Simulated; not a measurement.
**CeP2Pd2: parallel and opposed starts**

A self-consistent run ends on one state, which hangs on the start. Several orders of CeP2Pd2 are therefore started and their energies compared.

Main program and level: unnamed code; PBE with U = 6 eV on Ce f; plane-wave spin-polarised DFT, collinear, default PAW files, self-consistent single point.

The experiments to compare with:

“Tunable magnetic orders in CePd2As2-xPx” (2013, arxiv:1312.6746) reports for CePd2P2, ThCr2Si2-type tetragonal, by isothermal magnetisation (polycrystalline, 2 K): moment (saturated moment per Ce, approximate, weakly dependent on P content …) about 1 μB [Value quoted for the whole series, not specifically CePd2P2; polycrystalline in-field …].

Report form: the programs' logs are mostly left out.

In doubt: a part-filled 4f shell, where there is one, can sit in one of many states (steps 2, 5), so energies may not be the lowest and differences between runs may mislead; couplings from runs with rigid moments are approximate, which bears on exchange couplings and what follows from them; derivatives with an open 4f shell can jump between states (in some of the runs), which bears on exchange couplings and what follows from them.

## Step 1: The structure

Symmetry: I4/mmm, No. 139, tetragonal system. Conventional cell: a = 4.136 Å, b = 4.136 Å, c = 10.032 Å, α = 90.00°, β = 90.00°, γ = 90.00°. Ce has 8 P at 3.13 Å and 8 Pd at 3.25 Å nearest. P has 1 P at 2.24 Å and 4 Pd at 2.49 Å and 4 Ce at 3.13 Å nearest. Pd has 4 P at 2.49 Å and 4 Pd at 2.92 Å and 4 Ce at 3.25 Å nearest. Farther neighbours are not listed.

Coordinates:

```cif
data_structure
_symmetry_space_group_name_H-M 'I4/mmm'
_symmetry_Int_Tables_number 139
_cell_length_a 4.1360
_cell_length_b 4.1360
_cell_length_c 10.0319
_cell_angle_alpha 90.000
_cell_angle_beta 90.000
_cell_angle_gamma 90.000
_cell_volume 171.61
loop_
_atom_site_label
_atom_site_type_symbol
_atom_site_symmetry_multiplicity
_atom_site_Wyckoff_symbol
_atom_site_fract_x
_atom_site_fract_y
_atom_site_fract_z
_atom_site_occupancy
Ce1 Ce 2 a 0.00000 0.00000 0.00000 1
P1 P 4 e 0.00000 0.00000 0.38856 1
Pd1 Pd 4 d 0.00000 0.50000 0.25000 1
```

## Step 2: Order 1, typed as ferro +

The first start has every moment pointing the same way.

The input, input.yaml:

```yaml
crystal:
  lattice:
    - [-2.06797807, 2.06797807, 5.01595997]
    - [2.06797807, -2.06797807, 5.01595997]
    - [2.06797807, 2.06797807, -5.01595997]
  atoms:
    - { symbol: Ce, position: [0.0, 0.0, 0.0], spin: 1.0 }
    - { symbol: P, position: [0.38855703, 0.38855703, 0.0] }
    - { symbol: P, position: [0.61144297, 0.61144297, 0.0] }
    - { symbol: Pd, position: [0.75, 0.25, 0.5] }
    - { symbol: Pd, position: [0.25, 0.75, 0.5] }
magnetization:
  spin_polarized: true
kpoints:
  mp_grid: { grid: [16, 16, 16] }
hamiltonian:
  xc: pbe
  hubbard: { sites: [{ species: Ce, l: f, u_eff: 6.0 }] }
scf:
  occupations: { method: fermi_dirac, width: 0.15 }
checkpoint:
  write: ground.run
  compress: false
  write_wavefunctions: false
  write_every: 100000
```

On the command line:

```bash
> dft run input.yaml --threads 4 --pin off --max-ram 8192MiB --backend cpu --events-out ev --progress --plain --runs-dir out
```

Elapsed: 3.1 min, on 4 threads of Arm Neoverse V2, shared host; peak memory 3.5 GiB; 12 min of CPU time.

Site moment by atom:

| atom | site moment (μB) |
| --- | --- |
| Ce1 | 0.985 |
| P2 | -0.006 |
| P3 | -0.006 |
| Pd4 | -0.005 |
| Pd5 | -0.005 |

The run ends ferromagnetic, with moments up to 0.985 μB.

## Step 3: Run 2 (antiferro q=(0,0,1/2) +−)

Wavevectors q are in fractions of the reciprocal vectors of the first cell as typed.

Now an order with opposed moments, at the same cutoff and smearing.

To compare like with like, the orbital state of the lowest run so far is carried over.

The cell is doubled to 10 atoms to hold this order.

The input, input.yaml:

```yaml
crystal:
  lattice:
    - [-2.06797807, 2.06797807, 5.01595997]
    - [2.06797807, -2.06797807, 5.01595997]
    - [4.13595614, 4.13595614, -10.03191994]
  atoms:
    - { symbol: Ce, position: [0.0, 0.0, 0.0], spin: 1.0 }
    - { symbol: Ce, position: [0.0, 0.0, 0.5], spin: -1.0 }
    - { symbol: P, position: [0.38855703, 0.38855703, 0.0] }
    - { symbol: P, position: [0.38855703, 0.38855703, 0.5] }
    - { symbol: P, position: [0.61144297, 0.61144297, 0.0] }
    - { symbol: P, position: [0.61144297, 0.61144297, 0.5] }
    - { symbol: Pd, position: [0.75, 0.25, 0.25] }
    - { symbol: Pd, position: [0.75, 0.25, 0.75] }
    - { symbol: Pd, position: [0.25, 0.75, 0.25] }
    - { symbol: Pd, position: [0.25, 0.75, 0.75] }
magnetization:
  spin_polarized: true
kpoints:
  mp_grid: { grid: [16, 16, 8] }
hamiltonian:
  xc: pbe
  hubbard:
    occupation_matrices:
      a0_more:
        matrix:
          - [0.0056, 0.0, 0.0, -0.0002, 0.0, 0.0, 0.0]
          - [0.0, 0.0081, 0.0, 0.0, 0.0, 0.0025, 0.0]
          - [0.0, 0.0, 0.6104, 0.0, 0.0, 0.0, -0.4808]
          - [-0.0002, 0.0, 0.0, 0.0114, 0.0, 0.0, 0.0]
          - [0.0, 0.0, 0.0, 0.0, 0.0083, 0.0, 0.0]
          - [0.0, 0.0025, 0.0, 0.0, 0.0, 0.0062, 0.0]
          - [0.0, 0.0, -0.4808, 0.0, 0.0, 0.0, 0.3862]
      a0_less:
        matrix:
          - [0.0053, 0.0, 0.0, 0.0001, 0.0, 0.0, 0.0]
          - [0.0, 0.007, 0.0, 0.0, 0.0, 0.0021, 0.0]
          - [0.0, 0.0, 0.0061, 0.0, 0.0, 0.0, -0.0012]
          - [0.0001, 0.0, 0.0, 0.0099, 0.0, 0.0, 0.0]
          - [0.0, 0.0, 0.0, 0.0, 0.0078, 0.0, 0.0]
          - [0.0, 0.0021, 0.0, 0.0, 0.0, 0.0057, 0.0]
          - [0.0, 0.0, -0.0012, 0.0, 0.0, 0.0, 0.0053]
    sites:
      - { site: 0, l: f, u_eff: 6.0, starting_ns: [{ spin: up, occupation_matrix: a0_more }, { spin: down, occupation_matrix: a0_less }] }
      - { site: 1, l: f, u_eff: 6.0, starting_ns: [{ spin: up, occupation_matrix: a0_less }, { spin: down, occupation_matrix: a0_more }] }
scf:
  occupations: { method: fermi_dirac, width: 0.15 }
  lower_state_search: "off"
checkpoint:
  write: ground.run
  compress: false
  write_wavefunctions: false
  write_every: 100000
```

Wall time 4.3 min (4 threads); peak memory 7.3 GiB.

Residual by cycle:

cycle, log10 residual and a bar from the least value:
```
        1        2.5 ##############################
        2        0.8 #########################
        3        0.5 ########################
        4       -0.8 ####################
        5       -1.3 ##################
        6       -1.6 #################
        8       -2.7 #############
        9       -3.4 ###########
       10       -4.4 ########
       11       -6.4 ##
       12       -6.7 
       13       -6.9
```

The run was cut off at its time limit.

After 13 cycles the residual stands at 1.3e-7.

## Step 4: Order 3, typed as antiferro q=(0,1/2,0) +−

The shells start from the occupation matrices of the lowest run so far, in the hope that the orders share one orbital state.

The cell is doubled to 10 atoms to hold this order.

input.yaml, the sections that differ from step 3:

```yaml
crystal:
  lattice:
    - [-2.06797807, 2.06797807, 5.01595997]
    - [4.13595614, -4.13595614, 10.03191994]
    - [2.06797807, 2.06797807, -5.01595997]
  atoms:
    - { symbol: Ce, position: [0.0, 0.0, 0.0], spin: 1.0 }
    - { symbol: Ce, position: [0.0, 0.5, 0.0], spin: -1.0 }
    - { symbol: P, position: [0.38855703, 0.194278515, 0.0] }
    - { symbol: P, position: [0.38855703, 0.694278515, 0.0] }
    - { symbol: P, position: [0.61144297, 0.305721485, 0.0] }
    - { symbol: P, position: [0.61144297, 0.805721485, 0.0] }
    - { symbol: Pd, position: [0.75, 0.125, 0.5] }
    - { symbol: Pd, position: [0.75, 0.625, 0.5] }
    - { symbol: Pd, position: [0.25, 0.375, 0.5] }
    - { symbol: Pd, position: [0.25, 0.875, 0.5] }
kpoints:
  mp_grid: { grid: [16, 8, 16] }
# magnetization, hamiltonian, scf, checkpoint: as in step 3
```

Elapsed: 4.3 min, on 4 threads; peak memory 7.3 GiB.

Residual by cycle:

cycle, log10 residual and a bar from the least value:
```
        1        2.5 ##############################
        2        0.8 #########################
        3        0.5 ########################
        4       -0.8 ####################
        5       -1.3 ##################
        6       -1.6 #################
        8       -2.7 ##############
        9       -3.4 ###########
       10       -4.4 ########
       11       -6.4 ##
       12       -6.7 
       13       -6.9
```

The run was cut off at its time limit.

After 13 cycles the residual stands at 1.3e-7.

## Step 5: Order 4, typed as antiferro q=(1/2,1/2,1/2) +−

The density is converged from the given moments; the state reached depends on that start.

The shells start from the occupation matrices of the lowest run so far, in the hope that the orders share one orbital state.

The cell is doubled to 10 atoms to hold this order.

input.yaml, the sections that differ from step 4:

```yaml
crystal:
  lattice:
    - [-4.13595614, 4.13595614, 10.03191994]
    - [0.0, 0.0, 10.03191994]
    - [0.0, 4.13595614, 0.0]
  atoms:
    - { symbol: Ce, position: [0.0, 0.0, 0.0], spin: 1.0 }
    - { symbol: Ce, position: [0.5, 0.0, 0.0], spin: -1.0 }
    - { symbol: P, position: [0.0, 0.38855703, 0.0] }
    - { symbol: P, position: [0.5, 0.38855703, 0.0] }
    - { symbol: P, position: [0.0, 0.61144297, 0.0] }
    - { symbol: P, position: [0.5, 0.61144297, 0.0] }
    - { symbol: Pd, position: [0.0, 0.25, 0.5] }
    - { symbol: Pd, position: [0.5, 0.25, 0.5] }
    - { symbol: Pd, position: [0.5, 0.75, 0.5] }
    - { symbol: Pd, position: [0.0, 0.75, 0.5] }
kpoints:
  mp_grid: { grid: [8, 16, 16] }
# magnetization, hamiltonian, scf, checkpoint: as in step 4
```

Elapsed: 3.6 min, on 4 threads; peak memory 6.3 GiB.

The run ends antiferromagnetic, with moments up to 0.986 μB, 0.105 meV an atom above the first run in free energy.

## Step 6: The states side by side

Lowest of the starts tried; no proof of the ground state. Ranking, by row:

| typed order | final state | order kept | energy over the lowest (meV an atom) | energy (meV a magnetic atom) | largest moment (μB) | net moment (μB a cell) | atoms |
| --- | --- | --- | --- | --- | --- | --- | --- |
| ferro + | ferromagnetic | yes | 0 | 0 | 0.985 | 1.001 | 5 |
| antiferro q=(1/2,1/2,1/2) +- | antiferromagnetic | yes | 0.105 | 0.524 | 0.986 | 0 | 10 |

## Step 7: Summary of results

* lowest state found: ferromagnetic (typed ferro +)
* largest site moment in that state: 0.985 μB
* net moment a cell in that state: 1 μB
* next state: antiferromagnetic, 0.524 meV a magnetic atom higher

Of the runs that finished, the ferromagnetic state from the start «ferro +» lies lowest, with moments up to 0.985 μB, 0.52 meV a magnetic atom below the next, an antiferromagnetic state. The two lowest states lie so close that the mesh, the functional or spin–orbit coupling could swap them. The moments on Ce change by no more than 1 % between the orders, so they keep their size. A coupling run on the lowest state with moments reads a negative rotation (-0.14 meV a cell at q = (0.31, -0.31, 0.31) of its cell, a point of a coarse mesh), so another order, collinear or not, may lie lower; for orders in the ranking the self-consistent energies outweigh this reading. Not in the ranking, since the run did not finish: «antiferro q=(0,0,1/2) +−» and «antiferro q=(0,1/2,0) +−». These are free energies at a smearing of 0.15 eV; extrapolated to zero width the step to the next state is 0.674 meV a magnetic atom.

**Limits.** Only free energies at a smearing of 0.15 eV are compared; with states at the Fermi level the differences shift at zero width. Only 2 distinct collinear end states were compared; further patterns, canted and longer-period orders are not in the ranking. Computed site moments are spin alone, and a bulk measurement is set against the net moment of the parallel state; measured ones hold the orbital part as well. The cell is a computed entry of a database, at its computed volume; whether it is the phase that this substance takes at low temperature was not checked, so the results belong to this structure alone. Compounds of Ce, Sm and Yb can be of mixed valence; a U then imposes a local moment that the real crystal need not have. Open f shells have many stationary orbital fillings and no spin–orbit coupling acts here, so the state need not be the lowest and spin-only moments miss the orbital part.

Calculation against experiment:

| quantity | measured | PBE with U = 6 eV on Ce f |
| --- | --- | --- |
| moment (net of the parallel state, a Ce) (μB) | 1 | 1.00 (+0.1 %) |

Measured values from arxiv:1312.6746 (2013).

Verdict: The moment is off by +0.1 %. No cell relaxation is part of this session.

[Logs and program files are shortened in this print: banners, set-up blocks, solver, clock and traceback lines can be left out without a mark of their own.]

[Logs are printed without paths, hosts, clocks, repeated set-up lines and the standing remarks that a program may print on its own settings, such as how far it seeks lower states.]

[Hosts, paths, dates, database ids (printed as entryN), source tags and the programs' standing remarks are cut or masked in the printed files.]

[Where a cell is said to come from a database of computed structures, the database is the Materials Project.]
